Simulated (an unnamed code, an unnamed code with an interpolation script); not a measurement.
# Settings in Wannier-interpolated G0W0: CaSnO3 (R-3)

Wanted: errors and cost of interpolated bands of CaSnO3 (R-3) under coarser or faulty settings.

Method: maximally localised Wannier functions, LDA, plane waves, PAW; PAW set soft_1, in the unnamed code.

Report form: the programs' logs are mostly left out.

## (1) The structure

It takes space group R-3 (No. 148, trigonal). The conventional cell has a = 5.487 Å, b = 5.487 Å, c = 15.287 Å, α = 90.00°, β = 90.00°, γ = 120.00°. Ca has 6 O at 2.28 to 2.44 Å nearest. Sn has 6 O at 2.06 to 2.12 Å nearest. Nearest to O lie 2 Sn at 2.06 to 2.12 Å and 2 Ca at 2.28 to 2.44 Å. Farther neighbours and most contacts between anions are not listed.

Geometry: measured cell, ions relaxed with LDA. The runs that relaxed it are not among those shown.

## (2) Wannier model on 8×8×8

Localised functions give a small Hamiltonian that interpolates between mesh points at no cost.

File input.yaml:

```yaml
crystal:
  lattice:
    - [2.7435189152, 1.5839713842, 5.0955018022]
    - [-2.7435189152, 1.5839713842, 5.0955018022]
    - [0.0, -3.1679427685, 5.0955018022]
  atoms:
    - { symbol: Ca, position: [0.6381912093, 0.6381912093, 0.6381912093] }
    - { symbol: Ca, position: [0.3618087907, 0.3618087907, 0.3618087907] }
    - { symbol: Sn, position: [0.8458501568, 0.8458501568, 0.8458501568] }
    - { symbol: Sn, position: [0.1541498432, 0.1541498432, 0.1541498432] }
    - { symbol: O, position: [0.7911651827, 0.0356002882, 0.4445919587] }
    - { symbol: O, position: [0.0356002882, 0.4445919587, 0.7911651827] }
    - { symbol: O, position: [0.4445919587, 0.7911651827, 0.0356002882] }
    - { symbol: O, position: [0.2088348173, 0.9643997118, 0.5554080413] }
    - { symbol: O, position: [0.9643997118, 0.5554080413, 0.2088348173] }
    - { symbol: O, position: [0.5554080413, 0.2088348173, 0.9643997118] }
kpoints:
  mp_grid: { grid: [4, 4, 4] }
hamiltonian:
  xc: lda
  pseudopotentials: { kind: paw, paw: { folder: soft_1 }, xc_functional: pbe }
scf:
  occupations: { method: fixed }
  n_extra_bands: 70
output:
  wannier:
    kmesh: [8, 8, 8]
    projections:
      - { species: O, l: p, shell: 2 }
      - { species: Sn, l: s, shell: 5 }
      - { species: Sn, l: p, shell: 5 }
    minimise: true
    write_hr: true
    seedname: w
    conv_tol: 1.0e-06
    max_iter: 20000
    stability_check: false
    disentanglement:
      window: [0.55, 19.73]
      frozen_window: [0.55, 13.36]
      conv_tol: 1.0e-08
```

Command:

```bash
$ dft run input.yaml --threads 3 --pin off --max-ram 92160MiB --backend cuda --events-out ev --progress --plain --runs-dir out --devices 1 --max-vram 13GiB
```

Wall time 3.1 min (1 × NVIDIA H100 80GB HBM3 (shared by 6 runs) with 3 threads of AMD EPYC 7R13 (Zen 3), shared host); peak memory 1.9 GiB; 3.4 min of CPU time.

Numbers from this step:

```yaml
gauge_invariant_spread: 43.75 Å²
diagonal_spread: 0.06828 Å²
off_diagonal_spread: 3.656 Å²
total_spread: 47.47 Å²
least_projectability: 0.3869
localisation_steps: 7040
disentanglement_steps: 377
r_m_s_interpolation_error: 4.44e-4 eV
r_m_s_error_near_the_gap: 5.09e-4 eV
```

Near the gap the model misses directly solved bands by 0.5 meV r.m.s. and by 9 meV at most in the window tested. This tests the starting bands, not the corrections carried with them.

## (3) Wannier model on 4×4×4

input.yaml, as its differences from that of step 2:

```diff
@@ -26,3 +26,3 @@
   wannier:
-    kmesh: [8, 8, 8]
+    kmesh: [4, 4, 4]
     projections:
```

Wall time 19 s (1 × NVIDIA H100 80GB HBM3 (shared by 6 runs) with 3 threads); peak memory 1.1 GiB.

Numbers from this step:

```yaml
gauge_invariant_spread: 38.63 Å²
diagonal_spread: 0.05441 Å²
off_diagonal_spread: 3.707 Å²
total_spread: 42.40 Å²
least_projectability: 0.3858
localisation_steps: 2324
disentanglement_steps: 75
r_m_s_interpolation_error: 0.003471 eV
r_m_s_error_near_the_gap: 0.003876 eV
```

Near the gap the model misses directly solved bands by 3.9 meV r.m.s. and by 54 meV at most in the window tested. This tests the starting bands, not the corrections carried with them.

Frozen up to 6.08 eV; above it the model need not follow the bands. Electronic bands along the path, in eV, zero at the valence-band top; v1 is the highest filled band, c1 the lowest empty one:

```csv
point,v4,v3,v2,v1,c1,c2,c3,c4
Γ,-0.34,-0.34,-0.30,-0.30,3.08,6.26,7.72,9.94
halfway,-0.33,-0.33,-0.17,-0.17,3.74,6.07,7.27,9.77
T,-0.28,-0.28,-0.10,-0.10,4.44,6.04,6.73,9.65
halfway,-0.47,-0.34,-0.08,-0.02,4.67,6.00,7.07,8.99
H2,-0.36,-0.32,-0.26,-0.12,5.18,5.49,7.64,8.34
jump to H0,-0.36,-0.32,-0.26,-0.12,5.18,5.49,7.64,8.34
halfway,-0.39,-0.31,-0.17,-0.04,5.14,5.56,7.76,8.29
L,-0.30,-0.27,-0.26,-0.13,5.10,5.62,7.88,8.16
halfway,-0.40,-0.28,-0.26,-0.13,4.03,6.04,8.19,8.89
Γ,-0.34,-0.34,-0.30,-0.30,3.08,6.26,7.72,9.94
halfway,-0.38,-0.30,-0.14,-0.07,4.33,6.02,8.44,8.63
S0,-0.36,-0.26,-0.22,-0.14,5.24,5.40,7.76,8.19
jump to S2,-0.36,-0.26,-0.22,-0.14,5.24,5.40,7.76,8.19
halfway,-0.45,-0.37,-0.21,-0.19,5.06,5.51,7.80,8.33
F,-0.50,-0.45,-0.21,-0.21,4.97,5.56,7.91,8.37
halfway,-0.51,-0.35,-0.17,-0.03,4.10,6.06,7.92,8.85
Γ,-0.34,-0.34,-0.30,-0.30,3.08,6.26,7.72,9.94
```

The same for Kohn-Sham, solved directly:

```csv
point,v4,v3,v2,v1,c1,c2,c3,c4
Γ,-0.34,-0.34,-0.30,-0.30,3.08,6.26,6.75,7.07
T,-0.28,-0.28,-0.10,-0.10,4.44,6.04,6.61,7.27
H2,-0.36,-0.32,-0.26,-0.11,5.18,5.49,6.41,6.70
H0,-0.36,-0.32,-0.26,-0.11,5.18,5.49,6.41,6.70
L,-0.30,-0.27,-0.26,-0.13,5.10,5.62,6.60,6.75
Γ,-0.34,-0.34,-0.30,-0.30,3.08,6.26,6.75,7.07
S0,-0.36,-0.26,-0.22,-0.14,5.25,5.40,6.28,6.71
S2,-0.36,-0.26,-0.22,-0.14,5.25,5.40,6.28,6.71
F,-0.50,-0.45,-0.21,-0.21,4.97,5.56,6.31,6.80
Γ,-0.34,-0.34,-0.30,-0.30,3.08,6.26,6.75,7.07
```

## (4) A faulty Wannier input

input.yaml, as its differences from that of step 3:

```diff
@@ -39,3 +39,3 @@
       window: [0.55, 19.73]
-      frozen_window: [0.55, 13.36]
+      frozen_window: [0.55, 19.23]
       conv_tol: 1.0e-08
```

Elapsed: 6.7 s, on 1 × NVIDIA H100 80GB HBM3 (shared by 6 runs) with 3 threads; peak memory 1.1 GiB.

The run ended with an error after its SCF cycle had converged; no result of it is taken.

The fault put into this input: a frozen window with more states than functions.

## (5) G0W0: 4×4×4 mesh, 554 empty bands, screening to 150 eV, PAW set soft_1 files

Now the one-shot GW correction: screening in the RPA, then the self-energy of the levels asked for.

This step: G0W0 on LDA, plane waves, PAW; PAW set soft_1.

input.yaml, the sections that differ from step 4:

```yaml
scf:
  occupations: { method: fixed }
gw:
  n_empty_bands: 554
  ecut_chi: 150.0
  qp_bands: [v18, c2]
  screening: { model: contour_deformation }
# crystal, kpoints, hamiltonian: as in step 4
# output: removed
```

Wall time 2.6 min (1 × NVIDIA H100 80GB HBM3 (shared by 6 runs) with 3 threads); peak memory 1.9 GiB; 4.8 min of CPU time.

The G0W0 gap on the mesh is 4.907 eV.

## (6) G0W0: 2×2×2 mesh, 554 empty bands, screening to 150 eV, PAW set soft_1 files

input.yaml, as its differences from that of step 5:

```diff
@@ -17,3 +17,3 @@
 kpoints:
-  mp_grid: { grid: [4, 4, 4] }
+  mp_grid: { grid: [2, 2, 2] }
 hamiltonian:
```

It took 11 s on 1 × NVIDIA H100 80GB HBM3 (shared by 6 runs) with 3 threads; peak memory 1.3 GiB.

The G0W0 gap on the mesh is 4.972 eV.

## (7) G0W0: 4×4×4 mesh, 257 empty bands, screening to 90 eV, PAW set soft_1 files

input.yaml, as its differences from that of step 6:

```diff
@@ -17,3 +17,3 @@
 kpoints:
-  mp_grid: { grid: [2, 2, 2] }
+  mp_grid: { grid: [4, 4, 4] }
 hamiltonian:
@@ -24,4 +24,4 @@
 gw:
-  n_empty_bands: 554
-  ecut_chi: 150.0
+  n_empty_bands: 257
+  ecut_chi: 90
   qp_bands: [v18, c2]
```

Wall time 70 s (1 × NVIDIA H100 80GB HBM3 (shared by 6 runs) with 3 threads); peak memory 1.4 GiB; 2 min of CPU time.

The G0W0 gap on the mesh is 4.808 eV.

## (8) G0W0: 4×4×4 mesh, 554 empty bands, screening to 150 eV, plasmon pole, PAW set soft_1 files

input.yaml, as its differences from that of step 7:

```diff
@@ -24,5 +24,5 @@
 gw:
-  n_empty_bands: 257
-  ecut_chi: 90
+  n_empty_bands: 554
+  ecut_chi: 150.0
   qp_bands: [v18, c2]
-  screening: { model: contour_deformation }
+  screening: { model: godby_needs }
```

It took 5 min on 1 × NVIDIA H100 80GB HBM3 (shared by 6 runs) with 3 threads; peak memory 4.7 GiB; 12 min of CPU time.

The G0W0 gap on the mesh is 4.926 eV.

## (9) Interpolated results

Times are wall times on 1 × NVIDIA H100 80GB HBM3 (shared by 6 runs) with 3 threads of AMD EPYC 7R13 (Zen 3), shared host, good to a factor of about two.

```csv
GW mesh,empty bands,cutoff (eV),frequency,gap on mesh (eV),gap over zone (eV),direct gap (eV),valence width (eV),GW time
4×4×4,554,150,contour deformation,4.907,4.878,5.167,6.559,2.6 min
2×2×2,554,150,contour deformation,4.972,4.840,5.172,6.553,11 s
4×4×4,257,90,contour deformation,4.808,4.777,5.069,6.614,70 s
4×4×4,554,150,plasmon pole,4.926,4.896,5.192,6.863,5 min
```

## (10) Outcome

| Quantity | Value |
| --- | --- |
| 4×4×4 mesh, 554 empty bands, screening to 150 eV, PAW set soft_1 files | 4.88 eV |
| 2×2×2 mesh, 554 empty bands, screening to 150 eV, PAW set soft_1 files | 4.84 eV |
| 4×4×4 mesh, 257 empty bands, screening to 90 eV, PAW set soft_1 files | 4.78 eV |
| 4×4×4 mesh, 554 empty bands, screening to 150 eV, plasmon pole, PAW set soft_1 files | 4.90 eV |

The largest change, −0.10 eV in the gap over the zone, comes with 4×4×4 mesh, 257 empty bands, screening to 90 eV, PAW set soft_1 files. The first run is a reference, not a converged one, and where a row moves several settings no single cause can be named. Rows on another GW mesh add that mesh's corrections to the bands of the one model. Coarser Wannier mesh (4×4×4): the miss near the gap goes from under 1 (the model on 8×8×8) to 4 meV and the total spread from 47.5 to 42.4 Å². With 2×2×2 mesh, 554 empty bands, screening to 150 eV, PAW set soft_1 files the gap over the zone moves by −0.04 eV and that on the mesh by +0.07 eV. With 4×4×4 mesh, 257 empty bands, screening to 90 eV, PAW set soft_1 files the gap over the zone moves by −0.10 eV and that on the mesh by −0.10 eV. With 4×4×4 mesh, 554 empty bands, screening to 150 eV, plasmon pole, PAW set soft_1 files the gap over the zone moves by +0.02 eV and that on the mesh by +0.02 eV. Gaps over the zone and on the mesh differ where an edge lies off the mesh, or where a GW run starts from another density: the starting gap over the zone is 3.076 eV, on the GW meshes it is 3.105 eV and 3.185 eV. The many-body steps are scalar-relativistic: spin-orbit coupling is not in them.

[Paths, hosts, dates, memory and timing lines, banners, echoed tables and standing remarks are left out of the program output.]

[Logs are printed without paths, hosts, clocks, repeated set-up lines and the standing remarks that a program may print on its own settings, such as how far it seeks lower states.]

[Runs of the session that timed out or met a known fault of the program may be left out.]

[Hosts, paths, dates, database ids (printed as entryN), source tags and the programs' standing remarks are cut or masked in the printed files.]
